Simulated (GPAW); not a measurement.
# A GW chain in GPAW: AlHO2 (Pmn2_1)

Aim: the G0W0 gap of AlHO2 (Pmn2_1) on LDA, step by step.

Calculated with GPAW 26.7.0; LDA and many-body steps on it, plane waves.

Report form: the programs' logs are mostly left out.

## (1) Starting point

The structure is orthorhombic, space group Pmn2_1 (No. 31). The conventional cell has a = 2.832 Å, b = 4.224 Å, c = 4.712 Å, α = 90.00°, β = 90.00°, γ = 90.00°. Nearest to Al lie 6 O at 1.86 to 2.03 Å. H has 1 O at 1.05 Å nearest. Nearest to O lie 1 H at 1.50 Å and 3 Al at 1.86 to 1.88 Å. O has 1 H at 1.05 Å and 3 Al at 1.96 to 2.03 Å nearest. Farther neighbours and most contacts between anions are not listed.

The cell and positions come from the Crystallography Open Database and are kept as given unless a step says otherwise.

## (2) Ground state

This step: GPAW 26.7.0; DFT, LDA, plane waves, PAW.

The ground-state density comes first.

Contents of run.py:

```python
import json
import numpy as np
from gpaw.mpi import world
from ase import Atoms
from gpaw import GPAW, PW, FermiDirac

atoms = Atoms(['Al', 'Al', 'H', 'H', 'O', 'O', 'O', 'O'],
    cell=[[2.8320300000, 0.0000000000, 0.0000000000],
      [0.0000000000, 4.2241700000, 0.0000000000],
      [0.0000000000, 0.0000000000, 4.7124700000]],
    scaled_positions=[[0.0000000000, 0.7251000000, 0.0000000000],
      [0.5000000000, 0.2749000000, 0.5000000000],
      [0.0000000000, 0.8002000000, 0.4834000000],
      [0.5000000000, 0.1998000000, 0.9834000000],
      [0.0000000000, 0.5013000000, 0.6560000000],
      [0.5000000000, 0.4987000000, 0.1560000000],
      [0.0000000000, 0.0008000000, 0.3530000000],
      [0.5000000000, 0.9992000000, 0.8530000000]],
    pbc=(True, True, True))
calc = GPAW(mode=PW(600),
    xc='LDA',
    kpts={'size': (8, 6, 6), 'gamma': True},
    occupations=FermiDirac(0.001),
    nbands=-10,
    convergence={'density': 1e-6, 'bands': -3},
    maxiter=100,
    txt='gs.txt')
atoms.calc = calc
res = {'energy': atoms.get_potential_energy()}
kpts = calc.get_ibz_k_points()
res['kpts'] = kpts
res['eigenvalues'] = [calc.get_eigenvalues(kpt=k) for k in range(len(kpts))]
res['n_electrons'] = calc.get_number_of_electrons()
calc.write('gs.gpw')

if world.rank == 0:
    with open('result.json', 'w') as f:
        json.dump(res, f, default=lambda x: x.tolist())
```

Run with:

```
mpirun -n 4 gpaw python run.py
```

The job ended after 27 s (4 MPI ranks of Arm Neoverse V1, shared host; peak memory 0.77 GiB; 1.8 min of CPU time).

Numbers from this step:

| Quantity | Value |
| --- | --- |
| total energy | -58.1742 eV |
| gap | 5.972 eV |
| k of the valence top | 0, 0, 0 |
| k of the conduction bottom | 0, 0, 0 |
| least direct gap | 5.972 eV |

The gap is direct, at Γ.

## (3) Bands along the symmetry lines

Levels along a band path, at the cheap level, show where the edges lie and whether the meshes to come will hold them.

Contents of run.py:

```python
import json
import numpy as np
from gpaw.mpi import world
from gpaw import GPAW

path = [[0.000000, 0.000000, 0.000000],
    [0.062500, 0.000000, 0.000000],
    [0.125000, 0.000000, 0.000000],
    [0.187500, 0.000000, 0.000000],
    [0.250000, 0.000000, 0.000000],
    [0.312500, 0.000000, 0.000000],
    [0.375000, 0.000000, 0.000000],
    [0.437500, 0.000000, 0.000000],
    [0.500000, 0.000000, 0.000000],
    [0.500000, 0.062500, 0.000000],
    [0.500000, 0.125000, 0.000000],
    [0.500000, 0.187500, 0.000000],
    [0.500000, 0.250000, 0.000000],
    [0.500000, 0.312500, 0.000000],
    [0.500000, 0.375000, 0.000000],
    [0.500000, 0.437500, 0.000000],
    [0.500000, 0.500000, 0.000000],
    [0.437500, 0.500000, 0.000000],
    [0.375000, 0.500000, 0.000000],
    [0.312500, 0.500000, 0.000000],
    [0.250000, 0.500000, 0.000000],
    [0.187500, 0.500000, 0.000000],
    [0.125000, 0.500000, 0.000000],
    [0.062500, 0.500000, 0.000000],
    [0.000000, 0.500000, 0.000000],
    [0.000000, 0.437500, 0.000000],
    [0.000000, 0.375000, 0.000000],
    [0.000000, 0.312500, 0.000000],
    [0.000000, 0.250000, 0.000000],
    [0.000000, 0.187500, 0.000000],
    [0.000000, 0.125000, 0.000000],
    [0.000000, 0.062500, 0.000000],
    [0.000000, 0.000000, 0.000000],
    [0.000000, 0.000000, 0.062500],
    [0.000000, 0.000000, 0.125000],
    [0.000000, 0.000000, 0.187500],
    [0.000000, 0.000000, 0.250000],
    [0.000000, 0.000000, 0.312500],
    [0.000000, 0.000000, 0.375000],
    [0.000000, 0.000000, 0.437500],
    [0.000000, 0.000000, 0.500000],
    [0.062500, 0.000000, 0.500000],
    [0.125000, 0.000000, 0.500000],
    [0.187500, 0.000000, 0.500000],
    [0.250000, 0.000000, 0.500000],
    [0.312500, 0.000000, 0.500000],
    [0.375000, 0.000000, 0.500000],
    [0.437500, 0.000000, 0.500000],
    [0.500000, 0.000000, 0.500000],
    [0.500000, 0.062500, 0.500000],
    [0.500000, 0.125000, 0.500000],
    [0.500000, 0.187500, 0.500000],
    [0.500000, 0.250000, 0.500000],
    [0.500000, 0.312500, 0.500000],
    [0.500000, 0.375000, 0.500000],
    [0.500000, 0.437500, 0.500000],
    [0.500000, 0.500000, 0.500000],
    [0.437500, 0.500000, 0.500000],
    [0.375000, 0.500000, 0.500000],
    [0.312500, 0.500000, 0.500000],
    [0.250000, 0.500000, 0.500000],
    [0.187500, 0.500000, 0.500000],
    [0.125000, 0.500000, 0.500000],
    [0.062500, 0.500000, 0.500000],
    [0.000000, 0.500000, 0.500000],
    [0.000000, 0.437500, 0.500000],
    [0.000000, 0.375000, 0.500000],
    [0.000000, 0.312500, 0.500000],
    [0.000000, 0.250000, 0.500000],
    [0.000000, 0.187500, 0.500000],
    [0.000000, 0.125000, 0.500000],
    [0.000000, 0.062500, 0.500000],
    [0.000000, 0.000000, 0.500000],
    [0.500000, 0.000000, 0.000000],
    [0.500000, 0.000000, 0.062500],
    [0.500000, 0.000000, 0.125000],
    [0.500000, 0.000000, 0.187500],
    [0.500000, 0.000000, 0.250000],
    [0.500000, 0.000000, 0.312500],
    [0.500000, 0.000000, 0.375000],
    [0.500000, 0.000000, 0.437500],
    [0.500000, 0.000000, 0.500000],
    [0.000000, 0.500000, 0.000000],
    [0.000000, 0.500000, 0.062500],
    [0.000000, 0.500000, 0.125000],
    [0.000000, 0.500000, 0.187500],
    [0.000000, 0.500000, 0.250000],
    [0.000000, 0.500000, 0.312500],
    [0.000000, 0.500000, 0.375000],
    [0.000000, 0.500000, 0.437500],
    [0.000000, 0.500000, 0.500000],
    [0.500000, 0.500000, 0.000000],
    [0.500000, 0.500000, 0.062500],
    [0.500000, 0.500000, 0.125000],
    [0.500000, 0.500000, 0.187500],
    [0.500000, 0.500000, 0.250000],
    [0.500000, 0.500000, 0.312500],
    [0.500000, 0.500000, 0.375000],
    [0.500000, 0.500000, 0.437500],
    [0.500000, 0.500000, 0.500000]]
calc = GPAW('gs.gpw').fixed_density(kpts=path,
    symmetry='off',
    nbands=26,
    convergence={'bands': 22},
    txt='bands.txt')
res = {}
kpts = calc.get_ibz_k_points()
res['kpts'] = kpts
res['eigenvalues'] = [calc.get_eigenvalues(kpt=k) for k in range(len(kpts))]
res['n_electrons'] = calc.get_number_of_electrons()

if world.rank == 0:
    with open('result.json', 'w') as f:
        json.dump(res, f, default=lambda x: x.tolist())
```

Run with:

```
mpirun -n 4 gpaw python run.py
```

Elapsed: 33 s, on 4 MPI ranks; peak memory 0.82 GiB.

This step gave:

```yaml
gap: 5.972 eV
k_of_the_valence_top: 0, 0, 0
k_of_the_conduction_bottom: 0, 0, 0
least_direct_gap: 5.972 eV
```

The gap is 5.972 eV, as in the run before at this level.

The electronic bands at the labelled points (eV, zero at the top of the highest filled band):

```csv
point,band 13,band 14,band 15,band 16,band 17,band 18,band 19,band 20
Γ,-1.04,-0.58,-0.21,0.00,5.97,8.92,9.08,10.54
halfway,-2.32,-1.82,-0.51,-0.47,8.03,10.40,11.19,11.21
X,-2.30,-2.30,-1.20,-1.20,10.56,10.56,10.94,10.94
halfway,-2.31,-2.31,-0.74,-0.74,10.60,10.60,11.16,11.16
S,-1.69,-1.69,-0.62,-0.62,10.60,10.60,11.16,11.16
halfway,-1.48,-1.38,-1.16,-0.18,9.62,10.05,10.37,10.69
Y,-1.44,-0.99,-0.75,-0.08,8.21,8.63,8.92,9.02
halfway,-1.31,-1.09,-0.65,-0.07,6.99,8.85,9.28,9.34
Γ,-1.04,-0.58,-0.21,0.00,5.97,8.92,9.08,10.54
halfway,-0.95,-0.79,-0.59,-0.40,6.89,9.25,9.92,10.32
Z,-0.94,-0.94,-0.74,-0.74,8.57,8.57,10.76,10.76
halfway,-1.52,-1.52,-0.78,-0.78,9.59,9.59,11.22,11.22
U,-1.69,-1.69,-0.67,-0.67,9.73,9.73,9.96,9.96
halfway,-1.51,-1.51,-0.69,-0.69,8.95,8.95,10.15,10.15
R,-2.00,-2.00,-0.77,-0.77,9.39,9.39,9.91,9.91
halfway,-1.88,-1.88,-0.80,-0.80,9.92,9.92,10.32,10.32
T,-1.31,-1.31,-1.07,-1.07,9.35,9.35,9.63,9.63
halfway,-0.94,-0.94,-0.80,-0.80,8.65,8.65,10.84,10.84
Z,-0.94,-0.94,-0.74,-0.74,8.57,8.57,10.76,10.76
jump to X,-2.30,-2.30,-1.20,-1.20,10.56,10.56,10.94,10.94
halfway,-1.81,-1.81,-1.02,-1.02,10.29,10.29,10.59,10.59
U,-1.69,-1.69,-0.67,-0.67,9.73,9.73,9.96,9.96
jump to Y,-1.44,-0.99,-0.75,-0.08,8.21,8.63,8.92,9.02
halfway,-1.39,-1.15,-0.92,-0.47,8.67,9.11,9.23,9.27
T,-1.31,-1.31,-1.07,-1.07,9.35,9.35,9.63,9.63
jump to S,-1.69,-1.69,-0.62,-0.62,10.60,10.60,11.16,11.16
```

## (4) Empty states on the mesh, 4×2×2 mesh, 199 bands

The sums over transitions need many empty states on a uniform mesh; this step solves for them.

Contents of run.py:

```python
import json
import numpy as np
from gpaw.mpi import world
from gpaw import GPAW

calc = GPAW('gs.gpw').fixed_density(kpts={'size': (4, 2, 2), 'gamma': True},
    parallel={'domain': 1, 'band': 1},
    txt='nscf.txt')
calc.diagonalize_full_hamiltonian(nbands=199)
calc.write('full.gpw', mode='all')
res = {}
kpts = calc.get_ibz_k_points()
res['kpts'] = kpts
res['eigenvalues'] = [calc.get_eigenvalues(kpt=k) for k in range(len(kpts))]
res['n_electrons'] = calc.get_number_of_electrons()

if world.rank == 0:
    with open('result.json', 'w') as f:
        json.dump(res, f, default=lambda x: x.tolist())
```

Run with:

```
mpirun -n 4 gpaw python run.py
```

The job ended after 31 s (4 MPI ranks; peak memory 2 GiB; 2.1 min of CPU time).

Numbers from this step:

* gap: 5.972 eV
* k of the valence top: 0, 0, 0
* k of the conduction bottom: 0, 0, 0
* least direct gap: 5.972 eV
* k points computed: 12
* lowest point of the top converged band, above the valence top: 116.4862 eV

On this mesh the gap is 5.972 eV.

## (5) Screening and self-energy, 4×2×2 mesh, 88 bands, screening to 78 eV

G0W0 replaces the xc potential by the self-energy, built once from these orbitals. Only a window of levels is corrected, while the sums run over the empty bands that the input names.

This step: G0W0 on LDA, plane waves, PAW.

Contents of run.py:

```python
import json
import numpy as np
from gpaw.mpi import world
from gpaw.response.g0w0 import G0W0

gw = G0W0('full.gpw',
    filename='gw',
    kpts=[0],
    bands=(14, 18),
    ecut=78,
    nbands=88,
    integrate_gamma='WS',
    ppa=True)
gw.calculate()
res = {mode: {k: v for k, v in r.items() if k != 'sigma_eskwn'}
       for mode, r in gw.all_results.items()}

if world.rank == 0:
    with open('result.json', 'w') as f:
        json.dump(res, f, default=lambda x: x.tolist())
```

Run with:

```
mpirun -n 4 gpaw python run.py
```

Run time: 14 s. Hardware: 4 MPI ranks; peak memory 1.1 GiB.

Numbers from this step:

- G0W0 gap on the points computed: 8.389 eV
- least direct G0W0 gap on the computed points: 8.389 eV
- Z at the valence top: 0.8180
- Z at the conduction bottom: 0.8573
- starting gap on the mesh: 5.972 eV
- k of the valence top: 0, 0, 0
- k of the conduction bottom: 0, 0, 0

The gap on the mesh goes from 5.97 eV to 8.39 eV, a correction of +2.42 eV.

Limits: finite bands, cutoff and mesh; coarse k mesh. v1 is the top filled band, c1 the lowest empty one. The levels before and after the correction (eV, zero at the valence-band top of each column):

```csv
,conduction bottom,valence top
Kohn-Sham,5.97,0.00
G0W0,8.39,0.00
```

```csv
,level,energy (eV)
Kohn-Sham,Γ v2,-0.206
Kohn-Sham,Γ v1,0.000
Kohn-Sham,Γ c1,5.972
Kohn-Sham,Γ c2,8.922
G0W0,Γ v2,-0.175
G0W0,Γ v1,0.000
G0W0,Γ c1,8.389
G0W0,Γ c2,11.482
```

## (6) Where the time went

Times are wall times on 4 MPI ranks of Arm Neoverse V1, shared host, good to a factor of about two.

```csv
step,time,share,memory (GiB)
ground state,27 s,25 %,0.77
bands along the symmetry lines,33 s,32 %,0.82
empty states on the mesh,31 s,29 %,2.0
screening and self-energy,14 s,14 %,1.1
```

## (7) What came out

```json
{
 "LDA gap": "5.97 eV, direct",
 "G0W0 gap on the mesh": "8.39 eV",
 "GW settings": "4×2×2 mesh, 88 bands, screening to 78 eV, Godby-Needs plasmon pole",
 "known limits": "not at the basis limit; coarse k mesh"
}
```

G0W0 moves the gap on the mesh from 5.97 eV to 8.39 eV (+2.42 eV), with Z of 0.82 and 0.86 at the edges. Only 1 of the mesh's irreducible points was corrected, so a valley elsewhere could overtake. Bands and cutoff are finite, so the gap is not at the basis limit. The miss can reach some tenths of an eV and take either sign; the mesh is an error of its own. These stock PAW sets were not made for GW. In the G0W0 run levels were corrected at 1 k point alone, so a gap called «on the mesh» is the least over those, and an edge elsewhere would be missed. The 4×2×2 mesh is coarse for this cell, which bears on the long-range parts of exchange and screening. Mesh or cutoff lie under what a gap needs, so these runs test behaviour and cost; their gaps are not to be quoted.

[Paths, hosts, dates, memory and timing lines, banners, echoed tables and standing remarks are left out of the program output.]

[Logs are printed without paths, hosts, clocks, repeated set-up lines and the standing remarks that a program may print on its own settings, such as how far it seeks lower states.]

[Runs of the session that timed out or met a known fault of the program may be left out.]

[Hosts, paths, dates, database ids (printed as entryN), source tags and the programs' standing remarks are cut or masked in the printed files.]
